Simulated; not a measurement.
**V_Mg (+1) in a 72-atom cell of MgF2 (P4_2/mnm)**

Wanted: the geometry of V_Mg at charge +1 in MgF2 (P4_2/mnm), and the states that it brings. We take a cell of 72 host atoms with 1 Mg taken out.

Main program and level: unnamed code; plane-wave PAW DFT, PBEsol and r2SCAN; relaxation and single points of a defect supercell at fixed charge in a uniform background.

Report form: the programs' logs are mostly left out.

### Step 1. Starting point

The cell holds 71 atoms: 23 Mg and 48 F. Its edges and angles: a = 9.279 Å, b = 9.279 Å, c = 9.191 Å, α = 90.0°, β = 90.0°, γ = 90.0°. It derives from MgF2 (space group P4_2/mnm). Nearest the centre at fractional (0.500, 0.500, 0.667): F15 at 1.99 Å, F70 at 1.99 Å, F48 at 2.00 Å, F28 at 2.00 Å, F54 at 2.00 Å, F34 at 2.00 Å, Mg62 at 3.06 Å, Mg56 at 3.06 Å. The cell carries charge +1.

The host's dielectric constants go in as inputs: (2.03, 2.03, 2.06) for the electrons alone, (5.73, 5.73, 4.84) with the ions, from a response run on this crystal (DFPT, PBEsol) at that run's own cell.

The cell's shortest repeat is 9.2 Å.

The run is spin-polarised, with the moment locked to 1 μB.

### Step 2. Relaxation, PBEsol

Random displacements of about 0.05 Å break the site symmetry at the start, so that the relaxation can reach a distorted minimum if there is one. Forces are taken at one point at (¼, ¼, ¼). The cell holds 1 electron fewer than the neutral one, with a uniform background that keeps it neutral on the whole. The electron count is odd, so at least one spin is unpaired; this run locks the moment at 1 μB.

A first try with fixed occupations did not converge (80 cycles in all, 2.7 min). This run has a Fermi–Dirac width of 0.01 eV.

File qp1_M1.relax_smeared/input.yaml:

```yaml
crystal:
  lattice:
    - [9.27873723, 0.0, 0.0]
    - [0.0, 9.27873723, 0.0]
    - [0.0, 0.0, 9.19092355]
  atoms:
    - { symbol: Mg, position: [0.25, 0.25, 0.16666667] }
    - { symbol: Mg, position: [0.0, 0.0, 0.0] }
    - { symbol: F, position: [0.34826869, 0.34826869, 0.0] }
    - { symbol: F, position: [0.40173131, 0.09826869, 0.16666667] }
    - { symbol: F, position: [0.15173131, 0.15173131, 0.0] }
    - { symbol: F, position: [0.09826869, 0.40173131, 0.16666667] }
    - { symbol: Mg, position: [0.25, 0.25, 0.5] }
    - { symbol: Mg, position: [0.0, 0.0, 0.33333333] }
    - { symbol: F, position: [0.34826869, 0.34826869, 0.33333333] }
    - { symbol: F, position: [0.40173131, 0.09826869, 0.5] }
    - { symbol: F, position: [0.15173131, 0.15173131, 0.33333333] }
    - { symbol: F, position: [0.09826869, 0.40173131, 0.5] }
    - { symbol: Mg, position: [0.25, 0.25, 0.83333333] }
    - { symbol: Mg, position: [0.0, 0.0, 0.66666667] }
    - { symbol: F, position: [0.34826869, 0.34826869, 0.66666667] }
    - { symbol: F, position: [0.40173131, 0.09826869, 0.83333333] }
    - { symbol: F, position: [0.15173131, 0.15173131, 0.66666667] }
    - { symbol: F, position: [0.09826869, 0.40173131, 0.83333333] }
    - { symbol: Mg, position: [0.25, 0.75, 0.16666667] }
    - { symbol: Mg, position: [0.0, 0.5, 0.0] }
    - { symbol: F, position: [0.34826869, 0.84826869, 0.0] }
    - { symbol: F, position: [0.40173131, 0.59826869, 0.16666667] }
    - { symbol: F, position: [0.15173131, 0.65173131, 0.0] }
    - { symbol: F, position: [0.09826869, 0.90173131, 0.16666667] }
    - { symbol: Mg, position: [0.25, 0.75, 0.5] }
    - { symbol: Mg, position: [0.0, 0.5, 0.33333333] }
    - { symbol: F, position: [0.34826869, 0.84826869, 0.33333333] }
    - { symbol: F, position: [0.40173131, 0.59826869, 0.5] }
    - { symbol: F, position: [0.15173131, 0.65173131, 0.33333333] }
    - { symbol: F, position: [0.09826869, 0.90173131, 0.5] }
    - { symbol: Mg, position: [0.25, 0.75, 0.83333333] }
    - { symbol: Mg, position: [0.0, 0.5, 0.66666667] }
    - { symbol: F, position: [0.34826869, 0.84826869, 0.66666667] }
    - { symbol: F, position: [0.40173131, 0.59826869, 0.83333333] }
    - { symbol: F, position: [0.15173131, 0.65173131, 0.66666667] }
    - { symbol: F, position: [0.09826869, 0.90173131, 0.83333333] }
    - { symbol: Mg, position: [0.75, 0.25, 0.16666667] }
    - { symbol: Mg, position: [0.5, 0.0, 0.0] }
    - { symbol: F, position: [0.84826869, 0.34826869, 0.0] }
    - { symbol: F, position: [0.90173131, 0.09826869, 0.16666667] }
    - { symbol: F, position: [0.65173131, 0.15173131, 0.0] }
    - { symbol: F, position: [0.59826869, 0.40173131, 0.16666667] }
    - { symbol: Mg, position: [0.75, 0.25, 0.5] }
    - { symbol: Mg, position: [0.5, 0.0, 0.33333333] }
    - { symbol: F, position: [0.84826869, 0.34826869, 0.33333333] }
    - { symbol: F, position: [0.90173131, 0.09826869, 0.5] }
    - { symbol: F, position: [0.65173131, 0.15173131, 0.33333333] }
    - { symbol: F, position: [0.59826869, 0.40173131, 0.5] }
    - { symbol: Mg, position: [0.75, 0.25, 0.83333333] }
    - { symbol: Mg, position: [0.5, 0.0, 0.66666667] }
    - { symbol: F, position: [0.84826869, 0.34826869, 0.66666667] }
    - { symbol: F, position: [0.90173131, 0.09826869, 0.83333333] }
    - { symbol: F, position: [0.65173131, 0.15173131, 0.66666667] }
    - { symbol: F, position: [0.59826869, 0.40173131, 0.83333333] }
    - { symbol: Mg, position: [0.75, 0.75, 0.16666667] }
    - { symbol: Mg, position: [0.5, 0.5, 0.0] }
    - { symbol: F, position: [0.84826869, 0.84826869, 0.0] }
    - { symbol: F, position: [0.90173131, 0.59826869, 0.16666667] }
    - { symbol: F, position: [0.65173131, 0.65173131, 0.0] }
    - { symbol: F, position: [0.59826869, 0.90173131, 0.16666667] }
    - { symbol: Mg, position: [0.75, 0.75, 0.5] }
    - { symbol: Mg, position: [0.5, 0.5, 0.33333333] }
    - { symbol: F, position: [0.84826869, 0.84826869, 0.33333333] }
    - { symbol: F, position: [0.90173131, 0.59826869, 0.5] }
    - { symbol: F, position: [0.65173131, 0.65173131, 0.33333333] }
    - { symbol: F, position: [0.59826869, 0.90173131, 0.5] }
    - { symbol: Mg, position: [0.75, 0.75, 0.83333333] }
    - { symbol: F, position: [0.84826869, 0.84826869, 0.66666667] }
    - { symbol: F, position: [0.90173131, 0.59826869, 0.83333333] }
    - { symbol: F, position: [0.65173131, 0.65173131, 0.66666667] }
    - { symbol: F, position: [0.59826869, 0.90173131, 0.83333333] }
  host:
    repeats: [2, 2, 3]
    atoms:
      - { symbol: Mg, position: [0.5, 0.5, 0.5] }
      - { symbol: Mg, position: [0.0, 0.0, 0.0] }
      - { symbol: F, position: [0.69653738, 0.69653738, 0.0] }
      - { symbol: F, position: [0.80346262, 0.19653738, 0.5] }
      - { symbol: F, position: [0.30346262, 0.30346262, 0.0] }
      - { symbol: F, position: [0.19653738, 0.80346262, 0.5] }
total_charge: 1
basis:
  ecutwfc: 420
  xc_grid: 2
hamiltonian:
  xc: pbesol
  pseudopotentials: { kind: paw, paw: { folder: soft_1 }, xc_functional: pbe }
kpoints:
  mp_grid: { grid: [1, 1, 1], shift: [0.25, 0.25, 0.25] }
magnetization:
  spin_polarized: true
  initial_magnetization: 1
  spin_locking: { lock_magnetization: hard }
scf:
  occupations: { method: fermi_dirac, width: 0.01 }
  max_iter: 80
output:
  forces: true
  charged_corrections:
    epsilon: [2.03, 2.03, 2.06]
    static_epsilon: [5.73, 5.73, 4.84]
    defect_position: [0.5, 0.5, 0.666667]
relax:
  f_tol: 0.02
  max_steps: 80
  random_displacement: { amplitude: 0.05, seed: 6147 }
checkpoint:
  write: "../qp1_M1.relax_smeared.run"
  compress: false
  write_wavefunctions: true
  write_every: 100000
```

Launch:

```sh
> dft run input.yaml --threads 4 --pin off --max-ram 15073MiB --backend cpu --events-out ev --progress --plain --runs-dir out
```

Run time: 9.4 min. Hardware: 4 threads of Arm Neoverse V1, shared host; peak memory 3.1 GiB.

Relaxation path:

```
step  energy less that of the first step (eV)  largest force component (eV/Å)
   1                                   0.0000                          0.7625
   2                                  -0.4031                          0.6465
   3                                  -0.7896                          0.0436
   4                                  -0.7826                          0.0588
   5                                  -0.7909                          0.0354
   6                                  -0.7933                          0.0051
```

Relaxation step 4 was tried and not accepted.

The atoms that moved most (Å, from the sites as typed, ahead of the random displacement, the mean shift of all atoms taken out):

```
atom      dx      dy      dz  length
 F54   0.050  -0.114   0.177   0.216
 F48   0.076  -0.068  -0.176   0.204
 F28  -0.046   0.073  -0.144   0.168
 F34  -0.073   0.057   0.136   0.165
 F39   0.042  -0.029   0.010   0.052
 F21  -0.030   0.038   0.009   0.049
Mg49   0.037  -0.030  -0.004   0.048
 F53   0.030  -0.034   0.008   0.046
```

The largest force component ends at 0.0051 eV/Å, within the tolerance of 0.02 eV/Å. The energy fell by 0.79 eV, counted from the randomly displaced start.

Neighbours of the ideal centre at the end:

```
atom  distance (Å)
 F70         1.992
 F15         2.012
 F28         2.166
 F34         2.170
 F48         2.199
 F54         2.214
Mg56         3.045
Mg62         3.046
```

### Step 3. Single point on the relaxed structure

The relaxed structure is kept and the sampling changed to a 2×2×2 shifted mesh. This run also reports how far each state near the gap is spread, and the spin density at the nuclei.

The sampling is now a 2×2×2 shifted mesh.

File qp1_M1.point/input.yaml:

```yaml
crystal:
  checkpoint: "../qp1_M1.relax_smeared.run"
  host: checkpoint
total_charge: 1
basis:
  ecutwfc: 420
  xc_grid: 2
hamiltonian:
  xc: pbesol
  pseudopotentials: { kind: paw, paw: { folder: soft_1 }, xc_functional: pbe }
kpoints:
  mp_grid: { grid: [2, 2, 2], shift: [0.5, 0.5, 0.5] }
magnetization:
  spin_polarized: true
  initial_magnetization: 1
  spin_locking: { lock_magnetization: hard }
scf:
  occupations: { method: fermi_dirac, width: 0.01 }
  max_iter: 80
output:
  forces: true
  eigenvalues: true
  charged_corrections:
    epsilon: [2.03, 2.03, 2.06]
    static_epsilon: [5.73, 5.73, 4.84]
    defect_position: [0.5, 0.5, 0.666667]
  eigenstates: { localisation: true }
  populations: true
  efg: {}
checkpoint:
  read: "../qp1_M1.relax_smeared.run"
  write: "../qp1_M1.point.run"
  compress: false
  write_wavefunctions: false
  write_every: 100000
```

Run time: 6.3 min. Hardware: 4 threads; peak memory 5.2 GiB.

Under PBEsol at a 2×2×2 shifted mesh the largest force component on this structure is 0.02 eV/Å.

From eigenstates.tsv, first k-point; energies on the run's zero. The participation number counts the atoms that a state is spread over, of 71; bands count from 0.

```
spin  band  energy (eV)  occupation  participation  largest share on  share
down   276        1.539        1.00           17.0               F15   0.13
down   277        1.597        1.00           15.9               F34   0.17
down   278        1.624        1.00            8.7               F28   0.27
down   279        1.646        1.00            9.6               F28   0.25
down   280        1.693        1.00            7.9               F34   0.25
down   281        1.716        0.96            7.2               F34   0.28
down   282        1.781        0.03            8.0               F70   0.23
down   283        1.825        0.00           13.5               F34   0.16
down   284        9.505        0.00           68.5               F24   0.02
down   285       10.675        0.00           55.0               F39   0.03
down   286       10.749        0.00           53.5                F3   0.03
  up   277        1.444        1.00           25.1               F34   0.12
  up   278        1.460        1.00           37.3               F48   0.05
  up   279        1.482        1.00           31.6               F22   0.08
  up   280        1.524        1.00           16.6               F48   0.19
  up   281        1.601        1.00            6.7               F54   0.37
  up   282        1.627        1.00            4.4               F54   0.46
  up   283        1.739        0.01           11.7               F54   0.26
  up   284        9.499        0.00           68.6               F24   0.02
  up   285       10.665        0.00           55.0               F27   0.02
  up   286       10.744        0.00           53.5               F65   0.03
  up   287       10.847        0.00           54.0               F11   0.04
```

Löwdin populations of the atoms near the centre, and their excess over far atoms of the same element, which can also hold differences between inequivalent host sites (the log counts sites from 0):

```
atom  distance from the centre (Å)  electrons  excess
 F70                          1.99      7.540  -0.212
 F15                          2.01      7.538  -0.214
 F28                          2.17      7.569  -0.183
 F34                          2.17      7.580  -0.171
 F48                          2.20      7.581  -0.171
 F54                          2.21      7.569  -0.183
Mg56                          3.05      8.335  -0.006
Mg62                          3.05      8.335  -0.006
```

The largest moments in the atoms' spheres: F15 0.27, F70 0.25, F28 0.25, F34 0.23, F54 -0.23, F48 0.19 μB.

### Step 4. Levels and charges at this geometry, r2SCAN

r2SCAN on the same structure is run to see how far the result rests on the functional, though not on the errors that semilocal functionals share; the sampling changes too, to one point at (¼, ¼, ¼), so differences hold both changes. This run also reports how far each state near the gap is spread, and the spin density at the nuclei.

The sampling is now one point at (¼, ¼, ¼).

File qp1_M1.r2scan/input.yaml:

```yaml
crystal:
  checkpoint: "../qp1_M1.relax_smeared.run"
  host: checkpoint
total_charge: 1
basis:
  ecutwfc: 500
  xc_grid: 2
hamiltonian:
  xc: r2scan
  pseudopotentials: { kind: paw, paw: { folder: soft_1 } }
kpoints:
  mp_grid: { grid: [1, 1, 1], shift: [0.25, 0.25, 0.25] }
magnetization:
  spin_polarized: true
  initial_magnetization: 1
  spin_locking: { lock_magnetization: hard }
scf:
  occupations: { method: fermi_dirac, width: 0.01 }
  max_iter: 80
output:
  forces: true
  eigenvalues: true
  charged_corrections:
    epsilon: [2.03, 2.03, 2.06]
    static_epsilon: [5.73, 5.73, 4.84]
    defect_position: [0.5, 0.5, 0.666667]
  eigenstates: { localisation: true }
  populations: true
  efg: {}
checkpoint:
  write: "../qp1_M1.r2scan.run"
  compress: false
  write_wavefunctions: false
  write_every: 100000
```

Elapsed: 28 min, on 4 threads; peak memory 4.6 GiB.

Under r2SCAN at one point at (¼, ¼, ¼) the largest force component on this structure is 0.26 eV/Å, so it isn't at rest in these settings.

The largest moments in the atoms' spheres: F15 0.32, F70 -0.32, F54 -0.29, F28 0.27, F48 0.27, F34 0.26 μB.

From the caveats of place-levels on the PBEsol run of this state at a 2×2×2 shifted mesh, each cut to its opening words:

- charge +1 (1 μB): it parts from the run at its places by a charge that spreads by about 3 Å along one vector (1.6 Å or more is wide), by its potential at epsilon [2.03, 2.03, [...]
- charge +1 (1 μB): its moments are held at its close (magnetization.spin_locking), by a field of 0.030 eV a Bohr magneton, and its energy and levels are of the state that this [...]

### Step 5. Results

- charge: +1
- total moment: 1.00 μB, locked in the input
- energy over the lowest state of this charge, uncorrected: 0.02 eV
- energy gained in the first finished relaxation of this state as set up: 0.79 eV, from the randomly displaced start
- largest displacement from the ideal sites (PBEsol): 0.22 Å
- atoms nearest to the centre (PBEsol): F 1.99, F 2.01, F 2.17, F 2.17, F 2.20, F 2.21 Å
- states at the filling edge (PBEsol, 2×2×2 shifted mesh): filled in part
- largest moment in an atom's sphere (PBEsol, 2×2×2 shifted mesh): 0.27 μB on F15; 2 others come within a tenth of that
- states at the filling edge (r2SCAN, one point at (¼, ¼, ¼)): filled in part
- largest moment in an atom's sphere (r2SCAN, one point at (¼, ¼, ¼)): 0.32 μB on F15; 1 other comes within a tenth of that

In words: At charge +1 the cell relaxes by 0.79 eV from its start (a figure that depends in part on that start) in its first finished relaxation; after the last one (PBEsol) atoms stand up to 0.22 Å from the ideal sites. place-levels (PBEsol) holds charge +1 at 3 μB (lowest) and 1 μB (0.02 eV over the lowest), and puts (+1/0) at 0.00 eV (with band filling) above the valence top, with a gap of 6.89 eV. Another run of this charge, with another spin or start, lies 0.02 eV lower under PBEsol at a 2×2×2 shifted mesh, a margin that sampling or further relaxation can turn. The energy fell by 0.793 eV from the randomly displaced start; against the sites as typed, F54 ends farthest off, by 0.22 Å, once the mean shift is taken out. Under PBEsol at a 2×2×2 shifted mesh, some levels at the filling edge are filled in part, under a smearing of 0.01 eV. Under r2SCAN at one point at (¼, ¼, ¼), some levels at the filling edge are filled in part, under a smearing of 0.01 eV. Fixed occupations did not converge here, and a width of 0.01 eV did. Keep in mind (PBEsol results): PBEsol makes the gap too small and tends to spread out bound carriers.

[Logs are printed without paths, hosts, clocks, repeated set-up lines and the standing remarks that a program may print on its own settings, such as how far it seeks lower states.]

[Hosts, paths, dates, database ids (printed as entryN), source tags and the programs' standing remarks are cut or masked in the printed files.]

[A defect's name tells the site on which it was built; relaxed atoms can leave that site.]

[For some hosts the program warned that the k-mesh of the response run may be too coarse for force constants and the static dielectric constant; such warnings are not shown here.]
